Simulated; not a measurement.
# Strain and the band edges of HfO2

Wanted: volume and shear deformation potentials of HfO2, with elastic constants from the same runs. The cell was relaxed beforehand at this level; its volume lies 0.9 % under that of the starting entry.

Method: DFT PBEsol, scalar-relativistic, plane waves, PAW; PAW set soft_1.

### Step 1. The starting structure

The structure is monoclinic, space group P2_1/c (No. 14). The conventional cell has a = 5.097 Å, b = 5.177 Å, c = 5.271 Å, α = 90.00°, β = 99.62°, γ = 90.00°. Nearest to Hf lie 7 O at 2.04 to 2.23 Å. O has 4 Hf at 2.14 to 2.23 Å nearest. O has 3 Hf at 2.04 to 2.13 Å nearest. Farther neighbours and most contacts between anions are not listed.

Coordinates:

```cif
data_structure
_symmetry_space_group_name_H-M 'P2_1/c'
_symmetry_Int_Tables_number 14
_cell_length_a 5.0966
_cell_length_b 5.1774
_cell_length_c 5.2711
_cell_angle_alpha 90.000
_cell_angle_beta 99.622
_cell_angle_gamma 90.000
_cell_volume 137.13
loop_
_atom_site_label
_atom_site_type_symbol
_atom_site_symmetry_multiplicity
_atom_site_Wyckoff_symbol
_atom_site_fract_x
_atom_site_fract_y
_atom_site_fract_z
_atom_site_occupancy
Hf1 Hf 4 e 0.27715 0.04297 0.20816 1
O1 O 4 e 0.44715 0.75819 0.48002 1
O2 O 4 e 0.07119 0.33726 0.34094 1
```

### Step 2. Tighter thresholds

The runs that follow take small differences, which need a base closer to rest than an ordinary relaxation gives.

The input, input.yaml:

```yaml
crystal:
  lattice:
    - [5.0965706639, 0.0, -0.0127205889]
    - [0.0, 5.1774267657, 0.0]
    - [-0.8680266552, 0.0, 5.1991043859]
  atoms:
    - { symbol: Hf, position: [0.2771531944, 0.0429671991, 0.2081555926] }
    - { symbol: Hf, position: [0.7228468056, 0.5429671991, 0.2918444074] }
    - { symbol: Hf, position: [0.7228468056, 0.9570328009, 0.7918444074] }
    - { symbol: Hf, position: [0.2771531944, 0.4570328009, 0.7081555926] }
    - { symbol: O, position: [0.4471503344, 0.7581883905, 0.4800189975] }
    - { symbol: O, position: [0.5528496656, 0.2581883905, 0.0199810025] }
    - { symbol: O, position: [0.5528496656, 0.2418116095, 0.5199810025] }
    - { symbol: O, position: [0.4471503344, 0.7418116095, 0.9800189975] }
    - { symbol: O, position: [0.0711867445, 0.337259753, 0.3409366889] }
    - { symbol: O, position: [0.9288132555, 0.837259753, 0.1590633111] }
    - { symbol: O, position: [0.9288132555, 0.662740247, 0.6590633111] }
    - { symbol: O, position: [0.0711867445, 0.162740247, 0.8409366889] }
kpoints:
  mp_grid: { grid: [4, 4, 4] }
hamiltonian:
  xc: pbesol
  pseudopotentials: { kind: paw, paw: { folder: soft_1 }, xc_functional: pbe }
scf:
  occupations: { method: fixed }
output:
  forces: true
  stress: true
  eigenvalues: true
basis:
  ecutwfc: 600.0
relax:
  adjacent_minimum: "off"
  f_tol: 0.001
  max_steps: 60
  cell: { stress_tol: 0.01 }
```

The run is started by

```bash
$ dft run input.yaml --threads 4 --pin off --max-ram 16384MiB --backend cpu --events-out ev --progress --plain --runs-dir out
```

Numbers of over 12 decimals in the logs are rounded to 6 here.

Output:

```text
Engine: dft, aarch64-unknown-linux-gnu
Pseudopotentials: kind: paw
Pseudopotential: Hf, paw, valence charge 26, recommended cutoff 420 eV (normal), soft_1/Hf.paw
Pseudopotential: O, paw, valence charge 6, recommended cutoff 420 eV (normal), soft_1/O.paw
Functional definition: PBEsol
  exchange = pbesol_x
  correlation = pbesol_c
Crystal: 12 atoms, lattice volume = 137.132 Å³
[...]
- { symbol: O, position: [0.447154, 0.758157, 0.480020] }
    - { symbol: O, position: [0.552846, 0.258157, 0.019980] }
    - { symbol: O, position: [0.552846, 0.241843, 0.519980] }
    - { symbol: O, position: [0.447154, 0.741843, 0.980020] }
    - { symbol: O, position: [0.071191, 0.337265, 0.340937] }
    - { symbol: O, position: [0.928809, 0.837265, 0.159063] }
    - { symbol: O, position: [0.928809, 0.662735, 0.659063] }
    - { symbol: O, position: [0.071191, 0.162735, 0.840937] }
[key lines of the parts left out:]
SCF converged after 5 iterations
Free energy (F): -66904.302274 eV
Fermi energy:    12.996124 eV
P = ⅓ Tr σ = -0.0003 GPa (-0.003 kbar)
```

The job ended after 40 s (4 threads of Arm Neoverse V1, shared host; peak memory 1 GiB; 2.6 min of CPU time).

Little changed from the start: no atom moved by 0.005 Å and no cell edge by 0.1 %.

A gap read on the k-mesh alone can miss the band edges.

Numbers from this step:

| Property | Result |
| --- | --- |
| free energy | -66904.3023 eV |
| pressure | -2.58e-4 GPa |
| energy per atom | -5575.3585 eV |
| volume per atom | 11.43 Å³/atom |
| VBM k | 0, 0, 0 |
| CBM k | -0.5, 0, 0 |
| gap on the ground-state mesh | 3.967 eV |
| direct gap on the ground-state mesh | 4.065 eV |

### Step 3. Curvature at the band edges

Central differences along 13 directions give the curvature at each extremum. Two step lengths are used, which the caption names.

The input, input.yaml:

```yaml
crystal:
  lattice:
    - [5.0965332367, 0.0, -0.0127856155]
    - [0.0, 5.1774057669, 0.0]
    - [-0.8680864341, 0.0, 5.199177106]
  atoms:
    - { symbol: Hf, position: [0.2771598079, 0.0429635228, 0.2081706706] }
    - { symbol: Hf, position: [0.7228401921, 0.5429635228, 0.2918293294] }
    - { symbol: Hf, position: [0.7228401921, 0.9570364772, 0.7918293294] }
    - { symbol: Hf, position: [0.2771598079, 0.4570364772, 0.7081706706] }
    - { symbol: O, position: [0.4471537845, 0.7581568608, 0.4800203269] }
    - { symbol: O, position: [0.5528462155, 0.2581568608, 0.0199796731] }
    - { symbol: O, position: [0.5528462155, 0.2418431392, 0.5199796731] }
    - { symbol: O, position: [0.4471537845, 0.7418431392, 0.9800203269] }
    - { symbol: O, position: [0.0711907671, 0.3372650653, 0.3409367217] }
    - { symbol: O, position: [0.9288092329, 0.8372650653, 0.1590632783] }
    - { symbol: O, position: [0.9288092329, 0.6627349347, 0.6590632783] }
    - { symbol: O, position: [0.0711907671, 0.1627349347, 0.8409367217] }
kpoints:
  mp_grid: { grid: [4, 4, 4] }
hamiltonian:
  xc: pbesol
  pseudopotentials: { kind: paw, paw: { folder: soft_1 }, xc_functional: pbe }
scf:
  occupations: { method: gaussian, width: 0.01 }
  n_extra_bands: 18
output:
  eigenvalues: true
  eigenstates:
    kpoints:
      - [-0.5, 0.0, 0.0]
      - [-0.493510892, 0.0, -0.001105282]
      - [-0.5, 0.006592078, 0.0]
      - [-0.500016279, 0.0, 0.006619798]
      - [-0.495411508, 0.004661303, -0.000781552]
      - [-0.495411508, -0.004661303, -0.000781552]
      - [-0.495423019, 0.0, 0.003899352]
      - [-0.495399997, 0.0, -0.005462456]
      [... 204 more points cut here ...]
basis:
  ecutwfc: 600.0
checkpoint:
  read: start.run
  write: ck
  compress: false
  write_wavefunctions: false
  write_every: 100000
```

Output:

```text
Warning: checkpoint.read: basis.xc_grid differs: saved 2, current 1 (points along each axis for each point of the dense box; where the key is left out runs that use forces, runs that use the stress, dielectric runs by a finite field, finite-displacement phonons, runs of phonons.displacement_patterns under a GGA or a meta-GGA, phonons by method: dfpt, dielectric runs by the response, runs on support functions, runs on [...]
[...]
--- Band table (eV; the first three rows and the last of 30) ---
  k-point 0: bands = [... 72 lower, 12.4180, 12.4934, 12.8128, 12.9961, 17.4405, 18.0834, 18.1716, 18.4836, ... 14 higher]
  k-point 1: bands = [... 72 lower, 12.1576, 12.4186, 12.6302, 12.7957, 17.5330, 17.8796, 18.0869, 18.5119, ... 14 higher]
  k-point 2: bands = [... 72 lower, 12.1153, 12.1153, 12.5084, 12.5084, 17.6861, 17.6861, 18.2015, 18.2015, ... 14 higher]
  k-point 29: bands = [... 72 lower, 11.9085, 11.9085, 12.2668, 12.2668, 17.5130, 17.5130, 18.2229, 18.2229, ... 14 higher]
[key lines of the parts left out:]
SCF converged after 3 iterations
Free energy (F): -66904.302298 eV
Fermi energy:    14.979716 eV
```

It took 76 s on 4 threads; peak memory 2.2 GiB; 5 min of CPU time.

This step gave:

- gap: 3.967 eV
- least direct gap at the extrema: 4.061 eV

Principal masses from central differences at 0.008 and 0.03 1/Å; none where several bands meet, where no mass tensor could be fitted or where the gap at the point is too small for a parabola. Band extrema:

| band | point | k1 | k2 | k3 | valleys in the zone | degeneracy | E - E_VBM (eV) | direct gap there (eV) | m1 (m_e) | m2 (m_e) | m3 (m_e) | DOS mass of one valley (m_e) | conductivity mass (m_e) | non-parabolicity (1/eV) |
| --- | --- | --- | --- | --- | --- | --- | --- | --- | --- | --- | --- | --- | --- | --- |
| conduction | Y | -0.5 | 0 | 0 | 1 | 1 | 3.967 | 4.065 | 0.953 | 0.985 | 3.4 | 1.47 | 1.27 | - |
| conduction | Γ | 0 | 0 | 0 | 1 | 1 | 4.444 | 4.444 | 0.596 | 0.925 | 2.77 | 1.15 | 0.962 | - |
| valence | Γ | 0 | 0 | 0 | 1 | 1 | 0 | 4.444 | 1.9 | 2.42 | 8.83 | 3.43 | 2.85 | - |
| valence | (0.41,0,0.16) | 0.4144 | 0 | 0.1584 | 2 | 1 | -0.0456 | 4.061 | 1.08 | 1.21 | 18.6 | 2.89 | 1.66 | - |

The refined gap is 3.967 eV, within a few meV of the value on the ground-state mesh. Spin–orbit coupling is left out, and with these heavy atoms it can move the edges and change the masses.

### Step 4. Strained cell: uniform, +0.5 %

Uniform scaling of the cell gives the volume potentials and the stiffness against it.

The cell differs from the one that the last finished run ended in (a 5.097 → 5.122 Å, b 5.177 → 5.203 Å, c 5.271 → 5.298 Å).

input.yaml: that of step 3 with these lines changed.

```diff
@@ -2,5 +2,5 @@
   lattice:
-    - [5.0965332367, 0.0, -0.0127856155]
-    - [0.0, 5.1774057669, 0.0]
-    - [-0.8680864341, 0.0, 5.199177106]
+    - [5.1220159029, 0.0, -0.0128495436]
+    - [0.0, 5.2032927958, 0.0]
+    - [-0.8724268663, 0.0, 5.2251729916]
   atoms:
@@ -25,23 +25,15 @@
   occupations: { method: gaussian, width: 0.01 }
-  n_extra_bands: 18
+  n_extra_bands: 11
 output:
+  forces: true
+  stress: true
   eigenvalues: true
-  eigenstates:
-    kpoints:
-      - [-0.5, 0.0, 0.0]
-      - [-0.493510892, 0.0, -0.001105282]
-      - [-0.5, 0.006592078, 0.0]
-      - [-0.500016279, 0.0, 0.006619798]
-      - [-0.495411508, 0.004661303, -0.000781552]
-      - [-0.495411508, -0.004661303, -0.000781552]
-      - [-0.495423019, 0.0, 0.003899352]
-      - [-0.495399997, 0.0, -0.005462456]
-      [... 204 more points cut here ...]
+  eigenstates: { kpoints: [[0.5, 0.0, 0.0], [0.0, 0.0, 0.0], [0.0, 0.0, 0.0]] }
+  write_potential: true
+  volumetric_format: npy
 basis:
   ecutwfc: 600.0
-checkpoint:
-  read: start.run
-  write: ck
-  compress: false
-  write_wavefunctions: false
-  write_every: 100000
+relax:
+  adjacent_minimum: "off"
+  f_tol: 0.002
+  max_steps: 30
```

Output:

```text
[...]
- { symbol: O, position: [0.448825, 0.757845, 0.478451] }
    - { symbol: O, position: [0.551175, 0.257845, 0.021549] }
    - { symbol: O, position: [0.551175, 0.242155, 0.521549] }
    - { symbol: O, position: [0.448825, 0.742155, 0.978451] }
    - { symbol: O, position: [0.069074, 0.333273, 0.344710] }
    - { symbol: O, position: [0.930926, 0.833273, 0.155290] }
    - { symbol: O, position: [0.930926, 0.666727, 0.655290] }
    - { symbol: O, position: [0.069074, 0.166727, 0.844710] }
[key lines of the parts left out:]
SCF converged after 2 iterations
Free energy (F): -66904.282290 eV
Fermi energy:    14.717459 eV
P = ⅓ Tr σ = -3.0718 GPa (-30.718 kbar)
```

The job ended after 76 s (4 threads; peak memory 1 GiB).

The steps of the relaxation:

| step | energy less that of the first step (eV) | largest force component (eV/Å) |
| --- | --- | --- |
| 1 | 0.0000 | 0.0830 |
| 2 | -0.0016 | 0.0411 |
| 3 | -0.0025 | 0.0283 |
| 4 | -0.0037 | 0.0118 |
| 5 | -0.0037 | 0.0007 |
| 6 | -0.0037 | 0.0007 |

The run keeps the 4 symmetry operations that it works with, so distortions that break them were not tested.

The atoms that moved most (Å):

| atom | dx | dy | dz | length |
| --- | --- | --- | --- | --- |
| O12 | -0.014 | 0.021 | 0.020 | 0.032 |
| O9 | -0.014 | -0.021 | 0.020 | 0.032 |
| O10 | 0.014 | -0.021 | -0.020 | 0.032 |
| O11 | 0.014 | 0.021 | -0.020 | 0.032 |
| O7 | -0.010 | 0.002 | 0.008 | 0.013 |
| O8 | 0.010 | 0.002 | -0.008 | 0.013 |
| O5 | 0.010 | -0.002 | -0.008 | 0.013 |
| O6 | -0.010 | -0.002 | 0.008 | 0.013 |

The relaxed structure:

```
Hf O
1.0
     5.12202    0.00000   -0.01285
     0.00000    5.20329    0.00000
    -0.87243    0.00000    5.22517
Hf O
4 8
Cartesian
  1.2348 0.2260 1.0850
  3.4510 2.8276 1.5147
  3.0148 4.9773 4.1273
  0.7985 2.3757 3.6976
  1.8815 3.9433 2.4942
  2.8043 1.3416 0.1055
  2.3681 1.2600 2.7181
  1.4453 3.8616 5.1068
  0.0531 1.7341 1.8003
  4.6327 4.3358 0.7995
  4.1965 3.4692 3.4120
  -0.3831 0.8675 4.4129
```

From the run's Fermi level; bands 1 to 76 are filled. Levels at the listed points:

| k1 | k2 | k3 | band 74 (eV) | band 75 (eV) | band 76 (eV) | band 77 (eV) | band 78 (eV) | band 79 (eV) |
| --- | --- | --- | --- | --- | --- | --- | --- | --- |
| 0.5 | 0 | 0 | -2.563 | -2.433 | -2.077 | 1.981 | 3.032 | 3.126 |
| 0 | 0 | 0 | -2.523 | -2.17 | -1.981 | 2.456 | 3.019 | 3.132 |
| 0 | 0 | 0 | -2.523 | -2.17 | -1.981 | 2.456 | 3.019 | 3.132 |

The pressure is -3.07 GPa.

First to last step the energy falls by 0.004 eV; the largest move, 0.032 Å, is that of O12 and 3 other atoms alike.

### Step 5. Strained cell: uniform, -0.5 %

The opposite sign, so that central differences cancel the even orders.

The cell differs from the one that the last finished run ended in (a 5.122 → 5.071 Å, b 5.203 → 5.152 Å, c 5.298 → 5.245 Å).

input.yaml: that of step 4 with these lines changed.

```diff
@@ -2,5 +2,5 @@
   lattice:
-    - [5.1220159029, 0.0, -0.0128495436]
-    - [0.0, 5.2032927958, 0.0]
-    - [-0.8724268663, 0.0, 5.2251729916]
+    - [5.0710505705, 0.0, -0.0127216875]
+    - [0.0, 5.1515187381, 0.0]
+    - [-0.863746002, 0.0, 5.1731812205]
   atoms:
```

Output:

```text
[...]
Crystal: 12 atoms, lattice volume = 135.086 Å³
Basis set: ecut = 600 eV, 4531 PW (Γ), exchange–correlation on 90×90×90 points (8 copies of the dense FFT grid, shifted against one another)
Bands: 87, of which v1, the nominal top of the filled ones, is band 76 counted from 1 (75 counted from 0)
Symmetry: 4 space group operations
[...]
- { symbol: O, position: [0.445540, 0.758638, 0.481539] }
    - { symbol: O, position: [0.554460, 0.258638, 0.018461] }
    - { symbol: O, position: [0.554460, 0.241362, 0.518461] }
    - { symbol: O, position: [0.445540, 0.741362, 0.981539] }
    - { symbol: O, position: [0.073865, 0.342427, 0.336319] }
    - { symbol: O, position: [0.926135, 0.842427, 0.163681] }
    - { symbol: O, position: [0.926135, 0.657573, 0.663681] }
    - { symbol: O, position: [0.073865, 0.157573, 0.836319] }
[key lines of the parts left out:]
SCF converged after 5 iterations
Free energy (F): -66904.282203 eV
Fermi energy:    15.244237 eV
P = ⅓ Tr σ = 3.1608 GPa (31.608 kbar)
```

The job ended after 74 s (4 threads; peak memory 0.99 GiB).

Step by step:

| step | energy less that of the first step (eV) | largest force component (eV/Å) |
| --- | --- | --- |
| 1 | 0.0000 | 0.0862 |
| 2 | -0.0018 | 0.0385 |
| 3 | -0.0027 | 0.0272 |
| 4 | -0.0042 | 0.0188 |
| 5 | -0.0044 | 0.0042 |
| 6 | -0.0044 | 0.0004 |

Forces are held to the 4 operations that the run works with; a distortion that breaks them can't arise in this run.

The atoms that moved most (Å):

| atom | dx | dy | dz | length |
| --- | --- | --- | --- | --- |
| O10 | -0.018 | 0.027 | 0.024 | 0.040 |
| O9 | 0.018 | 0.027 | -0.024 | 0.040 |
| O11 | -0.018 | -0.027 | 0.024 | 0.040 |
| O12 | 0.018 | -0.027 | -0.024 | 0.040 |
| O7 | 0.009 | -0.002 | -0.008 | 0.013 |
| O6 | 0.009 | 0.002 | -0.008 | 0.013 |
| O5 | -0.009 | 0.002 | 0.008 | 0.013 |
| O8 | -0.009 | -0.002 | 0.008 | 0.013 |

Final coordinates:

```xyz
12
Lattice="5.0711 0.0000 -0.0127 0.0000 5.1515 0.0000 -0.8637 0.0000 5.1732" Properties=species:S:1:pos:R:3 pbc="T T T"
Hf    1.2286    0.2194    1.0726
Hf    3.4106    2.7952    1.5013
Hf    2.9787    4.9321    4.0879
Hf    0.7967    2.3563    3.6592
O     1.8434    3.9081    2.4854
O     2.7957    1.3324    0.0884
O     2.3639    1.2434    2.6750
O     1.4116    3.8191    5.0720
O     0.0841    1.7640    1.7389
O     4.5551    4.3398    0.8350
O     4.1232    3.3875    3.4216
O    -0.3478    0.8117    4.3255
```

From the run's Fermi level; bands 1 to 76 are filled. Levels at the listed points:

| k1 | k2 | k3 | band 74 (eV) | band 75 (eV) | band 76 (eV) | band 77 (eV) | band 78 (eV) | band 79 (eV) |
| --- | --- | --- | --- | --- | --- | --- | --- | --- |
| 0.5 | 0 | 0 | -2.641 | -2.372 | -2.094 | 1.994 | 3.159 | 3.31 |
| 0 | 0 | 0 | -2.43 | -2.162 | -1.994 | 2.465 | 3.2 | 3.261 |
| 0 | 0 | 0 | -2.43 | -2.162 | -1.994 | 2.465 | 3.2 | 3.261 |

The pressure is 3.16 GPa.

### Step 6. Strained cell: along x, +0.5 %

A stretch along x gives the potentials and stresses for that axis.

The cell differs from the one that the last finished run ended in (a 5.071 → 5.122 Å, b 5.152 → 5.177 Å, c 5.245 → 5.272 Å).

input.yaml: that of step 5 with these lines changed.

```diff
@@ -2,5 +2,5 @@
   lattice:
-    - [5.0710505705, 0.0, -0.0127216875]
-    - [0.0, 5.1515187381, 0.0]
-    - [-0.863746002, 0.0, 5.1731812205]
+    - [5.1220159029, 0.0, -0.0127856155]
+    - [0.0, 5.1774057669, 0.0]
+    - [-0.8724268663, 0.0, 5.199177106]
   atoms:
```

Output:

```text
[...]
Crystal: 12 atoms, lattice volume = 137.818 Å³
Basis set: ecut = 600 eV, 4611 PW (Γ), exchange–correlation on 90×90×90 points (8 copies of the dense FFT grid, shifted against one another)
Bands: 87, of which v1, the nominal top of the filled ones, is band 76 counted from 1 (75 counted from 0)
Symmetry: 4 space group operations
[...]
- { symbol: O, position: [0.448260, 0.757815, 0.479728] }
    - { symbol: O, position: [0.551740, 0.257815, 0.020272] }
    - { symbol: O, position: [0.551740, 0.242185, 0.520272] }
    - { symbol: O, position: [0.448260, 0.742185, 0.979728] }
    - { symbol: O, position: [0.070234, 0.335688, 0.342112] }
    - { symbol: O, position: [0.929766, 0.835688, 0.157888] }
    - { symbol: O, position: [0.929766, 0.664312, 0.657888] }
    - { symbol: O, position: [0.070234, 0.164312, 0.842112] }
[key lines of the parts left out:]
SCF converged after 7 iterations
Free energy (F): -66904.298775 eV
Fermi energy:    14.905295 eV
P = ⅓ Tr σ = -0.9970 GPa (-9.970 kbar)
```

The job ended after 68 s (4 threads; peak memory 1 GiB; 4.4 min of CPU time).

Step by step:

| step | energy less that of the first step (eV) | largest force component (eV/Å) |
| --- | --- | --- |
| 1 | 0.0000 | 0.0694 |
| 2 | -0.0005 | 0.0434 |
| 3 | -0.0009 | 0.0133 |
| 4 | -0.0010 | 0.0114 |
| 5 | -0.0011 | 0.0011 |

The run keeps the 4 symmetry operations that it works with, so distortions that break them were not tested.

The atoms that moved most (Å):

| atom | dx | dy | dz | length |
| --- | --- | --- | --- | --- |
| O12 | -0.006 | 0.008 | 0.006 | 0.012 |
| O10 | 0.006 | -0.008 | -0.006 | 0.012 |
| O11 | 0.006 | 0.008 | -0.006 | 0.012 |
| O9 | -0.006 | -0.008 | 0.006 | 0.012 |
| O7 | -0.006 | 0.002 | 0.002 | 0.006 |
| O8 | 0.006 | 0.002 | -0.002 | 0.006 |
| O5 | 0.006 | -0.002 | -0.002 | 0.006 |
| O6 | -0.006 | -0.002 | 0.002 | 0.006 |

Final coordinates:

```cif
data_structure
_symmetry_space_group_name_H-M 'P 1'
_symmetry_Int_Tables_number 1
_cell_length_a 5.1220
_cell_length_b 5.1774
_cell_length_c 5.2719
_cell_angle_alpha 90.000
_cell_angle_beta 99.669
_cell_angle_gamma 90.000
_cell_volume 137.82
loop_
_atom_site_label
_atom_site_type_symbol
_atom_site_fract_x
_atom_site_fract_y
_atom_site_fract_z
_atom_site_occupancy
Hf1 Hf 0.27672 0.04286 0.20801 1
Hf2 Hf 0.72328 0.54286 0.29199 1
Hf3 Hf 0.72328 0.95714 0.79199 1
Hf4 Hf 0.27672 0.45714 0.70801 1
O5 O 0.44826 0.75782 0.47973 1
O6 O 0.55174 0.25782 0.02027 1
O7 O 0.55174 0.24218 0.52027 1
O8 O 0.44826 0.74218 0.97973 1
O9 O 0.07023 0.33569 0.34211 1
O10 O 0.92977 0.83569 0.15789 1
O11 O 0.92977 0.66431 0.65789 1
O12 O 0.07023 0.16431 0.84211 1
```

From the run's Fermi level; bands 1 to 76 are filled. Levels at the listed points:

| k1 | k2 | k3 | band 74 (eV) | band 75 (eV) | band 76 (eV) | band 77 (eV) | band 78 (eV) | band 79 (eV) |
| --- | --- | --- | --- | --- | --- | --- | --- | --- |
| 0.5 | 0 | 0 | -2.585 | -2.421 | -2.075 | 1.98 | 3.072 | 3.167 |
| 0 | 0 | 0 | -2.502 | -2.197 | -1.98 | 2.46 | 3.04 | 3.138 |
| 0 | 0 | 0 | -2.502 | -2.197 | -1.98 | 2.46 | 3.04 | 3.138 |

From the first step to the last the energy fell by 0.001 eV, and the largest move was 0.012 Å (O12 and 3 other atoms alike).

(Part 1 of 2 ends here.)

[Launcher and loader lines and one remark on files are left out of these logs.]

[Logs are printed without paths, hosts, clocks, repeated set-up lines and the standing remarks that a program may print on its own settings, such as how far it seeks lower states.]

[Hosts, paths, dates, database ids (printed as entryN), source tags and the programs' standing remarks are cut or masked in the printed files.]
